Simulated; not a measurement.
# Formation energy and levels of the hydrogen interstitial H_i (12-fold void) in MgAl2C2 (P-3m1)

Charge states of H_i (12-fold void) in MgAl2C2 (P-3m1), set against the band edges. Model: a cell of 90 host atoms with 1 H put in.

Calculated with an electronic-structure code; place-levels on LDA runs: charge-transition levels and formation energies with image-charge correction and potential alignment at the atomic sites.

## (1) Starting point

The cell holds 91 atoms: 18 Mg, 36 Al, 36 C and 1 H. Its edges and angles: a = 10.041 Å, b = 10.041 Å, c = 11.411 Å, α = 90.0°, β = 90.0°, γ = 120.0°. It derives from MgAl2C2 (space group P-3m1). Nearest the centre at fractional (0.667, 0.667, 0.250): H91 at 0.00 Å, Al82 at 2.11 Å, Al83 at 2.11 Å, Al73 at 2.11 Å, Al52 at 2.11 Å, Al42 at 2.11 Å, Al43 at 2.11 Å, C85 at 2.34 Å.

Screening for the image-charge correction: ε∞ = (7.46, 7.46, 8.63), ε0 = (15.88, 15.88, 30.78), computed on the host (DFPT, LDA).

The cell's shortest repeat is 10.0 Å.

## (2) Charge states

A transition level is the Fermi level at which two charge states cost the same, so each charge needs its own total energy, at its own relaxed structure.

Each atom starts 0.05 Å or so off its site in a random direction: a symmetric start keeps its symmetry, and would miss off-centre moves and Jahn–Teller distortions. Forces are taken at the zone centre alone. The cell holds 1 electron more than the neutral one, with a uniform background that keeps it neutral on the whole.

One state's input; the others differ in charge, spin, start and seed, and in occupations where the table says so.

qm1.relax/input.yaml

```yaml
crystal:
  lattice:
    - [3.34697889, 0.0, 0.0]
    - [-1.67348944, 2.89856874, 0.0]
    - [0.0, 0.0, 5.70527644]
  atoms:
    - { symbol: Mg, position: [0.0, 0.0, 0.0] }
    - { symbol: Al, position: [0.66666667, 0.33333333, 0.34951232] }
    - { symbol: Al, position: [0.33333333, 0.66666667, 0.65048768] }
    - { symbol: C, position: [0.33333333, 0.66666667, 0.26893359] }
    - { symbol: C, position: [0.66666667, 0.33333333, 0.73106641] }
  supercell: [3, 3, 2]
  defects:
    - { interstitial: { symbol: H, position: [0.666667, 0.666667, 0.25] } }
total_charge: -1
basis:
  ecutwfc: 420
  xc_grid: 2
hamiltonian:
  xc: lda
kpoints:
  mp_grid: { grid: [1, 1, 1] }
scf:
  occupations: { method: fixed }
  max_iter: 60
output:
  forces: true
  charged_corrections:
    epsilon: [7.46, 7.46, 8.63]
    static_epsilon: [15.88, 15.88, 30.78]
relax:
  f_tol: 0.02
  max_steps: 80
  random_displacement: { amplitude: 0.05, seed: 231 }
checkpoint:
  write: "../qm1.relax.run"
  compress: false
  write_wavefunctions: true
  write_every: 100000
```

Launch:

```bash
> dft run input.yaml --threads 4 --pin off --max-ram 6594MiB --backend cpu --events-out ev --progress --plain --runs-dir out
```

The relaxed structure is kept and the sampling changed to a 2×2×2 shifted mesh.

The run of this state that the levels use, under LDA:

qm1.point/input.yaml

```yaml
crystal:
  checkpoint: "../qm1.relax.run"
  host: checkpoint
total_charge: -1
basis:
  ecutwfc: 420
  xc_grid: 2
hamiltonian:
  xc: lda
kpoints:
  mp_grid: { grid: [2, 2, 2], shift: [0.5, 0.5, 0.5] }
scf:
  occupations: { method: fermi_dirac, width: 0.01 }
  max_iter: 60
output:
  forces: true
  eigenvalues: true
  charged_corrections:
    epsilon: [7.46, 7.46, 8.63]
    static_epsilon: [15.88, 15.88, 30.78]
    defect_position: [0.666667, 0.666667, 0.25]
  eigenstates: { localisation: true }
  populations: true
  band_densities: [{ bands: [v1, v1] }, { bands: [c1, c1] }]
  write_density: true
  write_potential: true
  volumetric_format: npy
checkpoint:
  write: "../qm1.point.run"
  compress: false
  write_wavefunctions: false
  write_every: 100000
```

Launch:

```bash
> dft run input.yaml --threads 4 --pin off --max-ram 6594MiB --backend cpu --events-out ev --progress --plain --runs-dir out
```

Relaxations under LDA at the zone centre alone; times on 4 threads of Arm Neoverse V2, shared host:

| charge | moment (μB) | occupations | outcome | steps | largest displacement against the far atoms (Å) | time |
| --- | --- | --- | --- | --- | --- | --- |
| −1 | 0 | fixed | converged | 5 | 0.06 | 24 s |
| 0 | 1 | fixed | converged | 5 | 0.02 | 47 s |
| +1 | 0 | fixed | not converged | - | - | 21 s |
| +1 | 0 | fermi-dirac | converged | 27 | 3.09 | 2.3 min |

Single points under LDA at a 2×2×2 shifted mesh; times on 4 threads of Arm Neoverse V2, shared host:

| charge | moment (μB) | occupations | outcome | time |
| --- | --- | --- | --- | --- |
| −1 | 0 | fermi-dirac | converged | 2 min |
| 0 | 1 | fermi-dirac | converged | 3.5 min |
| +1 | 0 | fermi-dirac | converged | 2 min |

Distances (Å) from H91 to the nearest atoms after relaxation with LDA:

| charge | moment (μB) | 1. | 2. | 3. | 4. | 5. | 6. |
| --- | --- | --- | --- | --- | --- | --- | --- |
| −1 | 0 | Al 2.05 | Al 2.05 | Al 2.05 | Al 2.06 | Al 2.06 | Al 2.06 |
| 0 | 1 | Al 2.10 | Al 2.10 | Al 2.10 | Al 2.10 | Al 2.11 | Al 2.11 |
| +1 | 0 | C 1.12 | Mg 2.16 | Mg 2.16 | Mg 2.16 | Al 2.40 | Al 2.52 |

## (3) Placing the levels, LDA

A charged cell interacts with its images and the background, and its potential has another zero than the host's. place-levels removes the first by a point-charge model, screened by the static dielectric constant since the ions have relaxed around the charge, and the second by comparing potentials at atoms far from the defect.

The host is a run of the defect-free crystal in the same cutoffs, grids and k-points, so that basis and sampling errors cancel in part in the differences. The host is run in a cell of 5 atoms on a matching mesh. Its band edges are searched through the zone by a band path, so the gap is smaller than, or equal to, that on the mesh. Chemical potentials are energies per atom of H (H2 molecule), run with the same functional and cutoff.

levels.point.yaml

```yaml
host:
  run: host.point.run
states: [qm1.point.run, q0_M1.point.run, qp1.point.run]
geometry_from:
  qm1.point.run: qm1.relax.run
  q0_M1.point.run: q0_M1.relax.run
  qp1.point.run: qp1.relax_smeared.run
  host.point.run: host.relax.run
chemical_potentials:
  H:
    energy: -15.478237
    dataset: "<sha256 of the dataset>"
```

Launch:

```bash
> dft place-levels levels.point.yaml -- --threads 4 --pin off --max-ram 6594MiB
```

Elapsed: 0.21 s, on 4 threads of Arm Neoverse V2, shared host.

What does the calculation give for the gap of the host and level (plus 1/minus 1)?

Of the charges placed (−1, 0 and +1), the lowest changes at 1.29 eV (+1/−1) above the valence top, in a gap of 1.75 eV. (+1/−1) passes over charge 0, which lies 1.04 eV above the two there; a lower structure or spin state of it, if missed, would change that. Charges above +1 and below −1 were not placed, so these runs say nothing of levels that involve them.

| Quantity | Value |
| --- | --- |
| gap of the host | 1.75 eV (LDA) |
| level (plus 1/0) | 2.33 eV above the valence top, past the conduction bottom, not a change between lowest states |
| level (plus 1/minus 1) | 1.29 eV above the valence top |
| lowest of the charges placed, just above the valence top (0.02 eV) | +1 |
| lowest of the charges placed, just below the conduction bottom (0.02 eV) | −1 |
| lowest formation energy at mid-gap of the charges run, elemental references | 0.55 eV |

States placed: +1 at 0 μB; 0 at 1 μB; −1 at 0 μB. Other spin states or structures, where not listed, weren't placed. At charge +1 the atom put in ends up to 3.1 Å from its starting place, so the name tells the start alone and the levels can join different sites. H is taken at its element; compounds, which aren't counted here, bound the chemical potentials and would shift these formation energies. Keep in mind: LDA makes the gap too small and tends to spread out bound carriers; force components of up to 0.27 eV/Å remain in a run at the final settings.

[Logs are printed without paths, hosts, clocks, repeated set-up lines and the standing remarks that a program may print on its own settings, such as how far it seeks lower states.]

[Hosts, paths, dates, database ids (printed as entryN), source tags and the programs' standing remarks are cut or masked in the printed files.]

[Where a table of states has a column of steps, it counts the stored structures, which are thinned; the runs took as many ionic steps or more.]

[A defect's name tells the site on which it was built; relaxed atoms can leave that site.]

[For some hosts the program warned that the k-mesh of the response run may be too coarse for force constants and the static dielectric constant; such warnings are not shown here.]
